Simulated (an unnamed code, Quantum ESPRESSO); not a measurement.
## AgBr (Fm-3m): faulty phonon inputs

Aim: a sound run on AgBr (Fm-3m), then inputs with one fault each.

Method: DFT LDA, scalar-relativistic, plane waves, JTH PAW pseudopotentials, in Quantum ESPRESSO 7.5.

The database entry behind the starting cell differs from later determinations by our own check (about 0.6 % short of the room-temperature cell), so it need not match the best structure at ambient conditions.

### Step 1. Starting point

The structure is cubic, space group Fm-3m (No. 225). Conventional cell: a = 5.584 Å, b = 5.584 Å, c = 5.584 Å, α = 90.00°, β = 90.00°, γ = 90.00°. Nearest to Ag lie 6 Br at 2.79 Å. Nearest to Br lie 6 Ag at 2.79 Å. Farther neighbours and most contacts between anions are not listed.

### Step 2. Self-consistent run for the response

Perturbation theory inherits every error of the wavefunctions, so the threshold is set near the limit of the arithmetic. With a gap, occupations are fixed, which also allows the response to an electric field.

Contents of scf.in:

```
&CONTROL
  calculation = 'scf'
  prefix      = 'x'
  outdir      = './tmp'
  pseudo_dir  = './pseudo'
  tprnfor     = .true.
  tstress     = .true.
/
&SYSTEM
  ibrav       = 2
  celldm(1)   = 10.55238094
  nat         = 2
  ntyp        = 2
  ecutwfc     = 40.0
  ecutrho     = 200.0
  occupations = 'fixed'
  nbnd        = 11
/
&ELECTRONS
  conv_thr         = 1.0d-12
  mixing_beta      = 0.7
  electron_maxstep = 100
/
ATOMIC_SPECIES
 Ag    107.8682  Ag.upf
 Br     79.9040  Br.upf
ATOMIC_POSITIONS crystal
 Ag     0.000000000   0.000000000   0.000000000
 Br     0.500000000   0.500000000   0.500000000
K_POINTS automatic
 12 12 12 0 0 0
```

On the command line:

```sh
$ OMP_NUM_THREADS=1 mpirun -n 4 pw.x -nk 4 -in scf.in > scf.out
```

The program printed:

```text
[banners, grids, parts of the stress and lines that vanish by symmetry left out]
Program PWSCF v.7.5
     file Ag.upf: wavefunction(s)  0S 5P 0P 4D 0D renormalized
     file Br.upf: wavefunction(s)  4S 0S 4P 0P renormalized
[...]
kinetic-energy cutoff     =      40.0000  Ry
     charge density cutoff     =     200.0000  Ry
     scf convergence threshold =      1.0E-12
[...]
Exchange-correlation= SLA PW NOGX NOGC
                           (   1   4   0   0   0   0   0)
[...]
48 Sym. Ops., with inversion, found
[...]
number of k points=    72
[...]
End of self-consistent calculation
[...]
highest occupied, lowest unoccupied level (ev):     7.7776    8.1527
!    total energy              =    -543.24618731 Ry
[...]
convergence has been achieved in  10 iterations
[...]
atom    1 type  1   force =    -0.00000000   -0.00000000    0.00000000
     atom    2 type  2   force =     0.00000000    0.00000000   -0.00000000
     Total force =     0.000000     Total SCF correction =     0.000000
[...]
total   stress  (Ry/bohr**3)                   (kbar)     P=        0.32
[...]
XML data file, charge density, pseudopotentials, collected wavefunctions

   JOB DONE.
```

The job ended after 4.4 s (4 MPI ranks of Arm Neoverse V2, shared host; 17 s of CPU time).

Read from the output:

```
volume per atom   : 21.77 Å³
pressure          : 0.032 GPa
gap on the k-mesh : 0.3751 eV
```

The cell stands at 0.032 GPa, close enough for phonons.

### Step 3. Phonons on a q mesh

Linear response treats each wavevector in the unit cell, with no supercell; the 4×4×4 mesh fixes the range of the force constants to be had.

Contents of ph.in:

```
phonons
&INPUTPH
  prefix = 'x'
  outdir = './tmp'
  fildyn = 'x.dyn'
  tr2_ph = 1.0d-18
  epsil  = .true.
  ldisp  = .true.
  nq1    = 4
  nq2    = 4
  nq3    = 4
/
```

On the command line:

```sh
$ OMP_NUM_THREADS=1 mpirun -n 4 ph.x -nk 4 -in ph.in > ph.out
```

The program printed:

```text
[banners, grids, parts of the stress and lines that vanish by symmetry left out]
[banner, memory and clock lines left out]
Program PHONON v.7.5

[...]
Exchange-correlation= PW
                           (   1   4   0   0   0   0   0)
[...]
(   8 q-points):
[...]
kinetic-energy cut-off    =      40.0000  Ry
     charge density cut-off    =     200.0000  Ry
     convergence threshold     =      1.0E-18
[...]
Exchange-correlation= PW
                           (   1   4   0   0   0   0   0)
[...]
q = (   0.0000000   0.0000000   0.0000000 )
     49 Sym.Ops. (with q -> -q+G )
     G cutoff =  564.1196  (  14163 G-vectors)     FFT grid: ( 36, 36, 36)
     G cutoff =  451.2957  (   9985 G-vectors)  smooth grid: ( 32, 32, 32)
     number of k points=    72
[...]
Mode symmetry, O_h (m-3m)  point group:
[...]
Dielectric constant
[...]
End of electric fields calculation
          Dielectric constant in cartesian axis
          (       6.877139533      -0.000000000      -0.000000000 )
          (       0.000000000       6.877139533      -0.000000000 )
          (      -0.000000000       0.000000000       6.877139533 )
          Effective charges (d Force / dE) in cartesian axis without acoustic sum rule applied (asr)
           atom    1  Ag    Mean Z*:        1.50656
      Ex  (        1.50656       -0.00000        0.00000 )
      Ey  (       -0.00000        1.50656        0.00000 )
      Ez  (        0.00000        0.00000        1.50656 )
           atom    2  Br    Mean Z*:       -1.50668
      Ex  (       -1.50668        0.00000       -0.00000 )
      Ey  (        0.00000       -1.50668       -0.00000 )
      Ez  (       -0.00000       -0.00000       -1.50668 )
          Effective charges Sum: Mean:       -0.00012
[...]
Effective charges (d Force / dE) in cartesian axis with asr applied:
           atom    1  Ag    Mean Z*:        1.50662
[...]
atom    2  Br    Mean Z*:       -1.50662
[...]
Representation #   1 modes #   1   2   3
[...]
End of self-consistent calculation
     Convergence has been achieved
     Representation #   2 modes #   4   5   6
[...]
End of self-consistent calculation
     Convergence has been achieved
[...]
Dielectric constant in cartesian axis
          (       6.877139533      -0.000000000      -0.000000000 )
          (       0.000000000       6.877139533      -0.000000000 )
          (      -0.000000000       0.000000000       6.877139533 )
          Effective charges (d Force / dE) in cartesian axis without acoustic sum rule applied (asr)
           atom    1  Ag    Mean Z*:        1.50656
      Ex  (        1.50656       -0.00000        0.00000 )
      Ey  (       -0.00000        1.50656        0.00000 )
      Ez  (        0.00000        0.00000        1.50656 )
           atom    2  Br    Mean Z*:       -1.50668
      Ex  (       -1.50668        0.00000       -0.00000 )
      Ey  (        0.00000       -1.50668       -0.00000 )
      Ez  (       -0.00000       -0.00000       -1.50668 )
          Effective charges Sum: Mean:       -0.00012
[...]
Effective charges (d Force / dE) in cartesian axis with asr applied:
           atom    1  Ag    Mean Z*:        1.50662
[...]
atom    2  Br    Mean Z*:       -1.50662
[...]
Effective charges (d P / du) in cartesian axis
[...]
q = (    0.000000000   0.000000000   0.000000000 )
[...]
freq (    1) =       0.033340 [THz] =       1.112118 [cm-1]
     freq (    2) =       0.033340 [THz] =       1.112118 [cm-1]
     freq (    3) =       0.033340 [THz] =       1.112118 [cm-1]
     freq (    4) =       2.925756 [THz] =      97.592706 [cm-1]
     freq (    5) =       2.925756 [THz] =      97.592706 [cm-1]
     freq (    6) =       2.925756 [THz] =      97.592706 [cm-1]
[...]
Mode symmetry, O_h (m-3m)  point group:
     freq (   1-   3) =          1.1  [cm-1]   --> T_1u G_15  G_4- I
     freq (   4-   6) =         97.6  [cm-1]   --> T_1u G_15  G_4- I
[...]
Mode symmetry, C_3v (3m)   point group:
[...]
Representation #   1 mode #   1
[...]
End of self-consistent calculation
     Convergence has been achieved
     Representation #   2 mode #   2
[...]
End of self-consistent calculation
     Convergence has been achieved
     Representation #   3 modes #   3   4
[...]
Convergence has been achieved
     Representation #   4 modes #   5   6
[...]
Convergence has been achieved
[...]
q = (   -0.250000000   0.250000000  -0.250000000 )
[...]
freq (    1) =       1.105606 [THz] =      36.879040 [cm-1]
     freq (    2) =       1.105606 [THz] =      36.879040 [cm-1]
     freq (    3) =       2.218651 [THz] =      74.006243 [cm-1]
     freq (    4) =       2.645736 [THz] =      88.252254 [cm-1]
     freq (    5) =       2.645736 [THz] =      88.252254 [cm-1]
     freq (    6) =       4.168039 [THz] =     139.030813 [cm-1]
[...]
Mode symmetry, C_3v (3m)   point group:
     freq (   1-   2) =         36.9  [cm-1]   --> E    L_3
     freq (   3-   3) =         74.0  [cm-1]   --> A_1  L_1
     freq (   4-   5) =         88.3  [cm-1]   --> E    L_3
     freq (   6-   6) =        139.0  [cm-1]   --> A_1  L_1
[...]
Mode symmetry, D_3d (-3m)  point group:
[...]
Representation #   1 mode #   1
[...]
Convergence has been achieved
     Representation #   2 modes #   2   3
[...]
Convergence has been achieved
     Representation #   3 mode #   4
[...]
Convergence has been achieved
     Representation #   4 modes #   5   6
[...]
Convergence has been achieved
[...]
q = (    0.500000000  -0.500000000   0.500000000 )
[...]
freq (    1) =       1.334395 [THz] =      44.510642 [cm-1]
     freq (    2) =       1.334395 [THz] =      44.510642 [cm-1]
[...]
Mode symmetry, D_3d (-3m)  point group:
     freq (   1-   2) =         44.5  [cm-1]   --> E_g  L_3
     freq (   3-   4) =         73.3  [cm-1]   --> E_u  L_3'
     freq (   5-   5) =        104.7  [cm-1]   --> A_2u L_2'
     freq (   6-   6) =        142.8  [cm-1]   --> A_1g L_1
[...]
Mode symmetry, C_4v (4mm)  point group:
[...]
Convergence has been achieved
[...]
Convergence has been achieved
[...]
Convergence has been achieved
[...]
Convergence has been achieved
[...]
q = (    0.000000000   0.500000000   0.000000000 )
[...]
Mode symmetry, C_4v (4mm)  point group:
     freq (   1-   2) =         23.7  [cm-1]   --> E    G_5 D_5
     freq (   3-   3) =         88.0  [cm-1]   --> A_1  G_1 D_1
     freq (   4-   5) =        111.4  [cm-1]   --> E    G_5 D_5
     freq (   6-   6) =        117.8  [cm-1]   --> A_1  G_1 D_1
[...]
Mode symmetry, C_s (m)     point group:
[...]
q = (    0.750000000  -0.250000000   0.750000000 )
[...]
Mode symmetry, C_s (m)     point group:
     freq (   1-   1) =         43.2  [cm-1]   --> A''
     freq (   2-   2) =         60.0  [cm-1]   --> A'
     freq (   3-   3) =         70.1  [cm-1]   --> A'
     freq (   4-   4) =        102.6  [cm-1]   --> A''
     freq (   5-   5) =        114.8  [cm-1]   --> A'
     freq (   6-   6) =        141.3  [cm-1]   --> A'
[...]
Mode symmetry, C_2v (mm2)  point group:
[...]
q = (    0.500000000   0.000000000   0.500000000 )
[...]
Mode symmetry, C_2v (mm2)  point group:
     freq (   1-   1) =         35.3  [cm-1]   --> B_2  D_4  S_4
     freq (   2-   2) =         50.1  [cm-1]   --> B_1  D_3  S_3
     freq (   3-   3) =         74.4  [cm-1]   --> B_1  D_3  S_3
     freq (   4-   4) =         94.9  [cm-1]   --> A_1  D_1  S_1
     freq (   5-   5) =        125.1  [cm-1]   --> B_2  D_4  S_4
     freq (   6-   6) =        129.6  [cm-1]   --> A_1  D_1  S_1
[...]
Mode symmetry, D_4h(4/mmm) point group:
[...]
Convergence has been achieved
[...]
Convergence has been achieved
[...]
Convergence has been achieved
[...]
Convergence has been achieved
[...]
q = (    0.000000000  -1.000000000   0.000000000 )
[...]
freq (    5) =       3.680697 [THz] =     122.774821 [cm-1]
     freq (    6) =       4.424591 [THz] =     147.588483 [cm-1]
[...]
Mode symmetry, D_4h(4/mmm) point group:
     freq (   1-   2) =         31.2  [cm-1]   --> E_u  X_5' M_5'
     freq (   3-   3) =         49.8  [cm-1]   --> A_2u X_4' M_4'
     freq (   4-   5) =        122.8  [cm-1]   --> E_u  X_5' M_5'
     freq (   6-   6) =        147.6  [cm-1]   --> A_2u X_4' M_4'
[...]
Mode symmetry, D_2d (-42m) point group:
[...]
Representation #   1 mode #   1
[...]
Convergence has been achieved
     Representation #   2 mode #   2
[...]
Convergence has been achieved
     Representation #   3 modes #   3   4
[...]
End of self-consistent calculation
     Convergence has been achieved
     Representation #   4 modes #   5   6
[...]
End of self-consistent calculation
     Convergence has been achieved
[...]
q = (   -0.500000000  -1.000000000   0.000000000 )
[...]
freq (    1) =       1.269616 [THz] =      42.349824 [cm-1]
     freq (    2) =       1.269616 [THz] =      42.349824 [cm-1]
     freq (    3) =       2.501781 [THz] =      83.450435 [cm-1]
     freq (    4) =       3.124512 [THz] =     104.222513 [cm-1]
     freq (    5) =       4.085229 [THz] =     136.268583 [cm-1]
     freq (    6) =       4.085229 [THz] =     136.268583 [cm-1]
[...]
Mode symmetry, D_2d (-42m) point group:
     freq (   1-   2) =         42.3  [cm-1]   --> E    X_5  W_3
     freq (   3-   3) =         83.5  [cm-1]   --> B_2  X_3  W_2
     freq (   4-   4) =        104.2  [cm-1]   --> A_1  X_1  W_1
     freq (   5-   6) =        136.3  [cm-1]   --> E    X_5  W_3
```

The job ended after 30 min (4 MPI ranks).

Read from the output:

```yaml
miss_of_the_charge_sum_rule: 1.20e-4 e
largest_acoustic_frequency_at_the_zone_centre_before_the_sum_rule: 1.11 cm⁻¹
highest_optical_zone_centre_mode_no_lo_to_term: 97.59 cm⁻¹
lowest_optical_zone_centre_mode: 97.59 cm⁻¹
mean_high_frequency_dielectric_constant: 6.877
largest_born_charge_in_size_third_of_the_trace: 1.507 e
lowest_mode_on_the_q_mesh_acoustic_ones_at_the_zone_centre_apart: 23.66 cm⁻¹
```

Frequencies (cm⁻¹) at each irreducible wavevector; negative means imaginary. Frequencies by wavevector:

```csv
q (fractions),star,mode 1,mode 2,mode 3,mode 4,mode 5,mode 6
0 0 0,1,1.11,1.11,1.11,97.59,97.59,97.59
0 0 0.25,8,36.88,36.88,74.01,88.25,88.25,139
0 0 -0.5,4,44.51,44.51,73.29,73.29,104.7,142.8
0 0.25 0.25,6,23.66,23.66,88.04,111.4,111.4,117.8
0 0.25 -0.5,24,43.19,59.99,70.13,102.6,114.8,141.3
0 0.25 -0.25,12,35.35,50.14,74.4,94.9,125.1,129.6
0 -0.5 -0.5,3,31.19,31.19,49.83,122.8,122.8,147.6
0.25 -0.5 -0.25,6,42.35,42.35,83.45,104.2,136.3,136.3
```

Born charge (rows field, columns displacement), before the sum rule (e), principal values of the symmetric part by kind of site:

```csv
atom,atoms with these values,low,middle,high,mean
Ag1,1,1.51,1.51,1.51,1.51
Br2,1,-1.51,-1.51,-1.51,-1.51
```

In full for Br2:

```
-1.51  0.00  0.00
 0.00 -1.51  0.00
 0.00  0.00 -1.51
```

High-frequency dielectric tensor:

```
6.88 0.00 0.00
0.00 6.88 0.00
0.00 0.00 6.88
```

The acoustic modes at Γ come out as far as 1.1 cm⁻¹ from zero, where they should vanish, a small numerical error; the Born charges miss their sum rule by 1.2e-4 e, which is good.

### Step 4. Self-consistent run for the response: a ground state far from converged

A fault is put into the input on purpose.

Changes to scf.in since step 2:

```diff
@@ -19,5 +19,5 @@
 &ELECTRONS
-  conv_thr         = 1.0d-12
+  conv_thr         = 0.001
   mixing_beta      = 0.7
-  electron_maxstep = 100
+  electron_maxstep = 60
 /
```

On the command line:

```sh
$ OMP_NUM_THREADS=1 mpirun -n 4 pw.x -nk 4 -in scf.in > scf.out
```

The program printed:

```text
[banners, grids, parts of the stress and lines that vanish by symmetry left out]
[banner, memory and clock lines left out]
Program PWSCF v.7.5

[...]
kinetic-energy cutoff     =      40.0000  Ry
     charge density cutoff     =     200.0000  Ry
     scf convergence threshold =      1.0E-03
[...]
Exchange-correlation= SLA PW NOGX NOGC
                           (   1   4   0   0   0   0   0)
[...]
48 Sym. Ops., with inversion, found
[...]
number of k points=    72
[...]
End of self-consistent calculation
[...]
highest occupied, lowest unoccupied level (ev):     7.8006    8.1626
!    total energy              =    -543.24615561 Ry
[...]
convergence has been achieved in   3 iterations
[...]
atom    1 type  1   force =     0.00000000    0.00000000   -0.00000000
     atom    2 type  2   force =     0.00000000    0.00000000    0.00000000
     Total force =     0.000000     Total SCF correction =     0.000000
[...]
total   stress  (Ry/bohr**3)                   (kbar)     P=      -33.72
[...]
XML data file, charge density, pseudopotentials, collected wavefunctions
```

Elapsed: 2.5 s, on 4 MPI ranks; 9.6 s of CPU time.

The run ended normally, but on settings that are not sound.

The fault: a ground state far from converged; the pressure is -3.372 GPa against 0.032 GPa in the sound run.

Errors of the wavefunctions pass into the response; the ground state has to be converged as tightly as in the sound run.

(Continued in part 2 of 2.)

[Host names and launcher messages were left out of these logs when they were recorded.]

[Logs are printed without paths, hosts, clocks, repeated set-up lines and the standing remarks that a program may print on its own settings, such as how far it seeks lower states.]

[Hosts, paths, dates, database ids (printed as entryN), source tags and the programs' standing remarks are cut or masked in the printed files.]
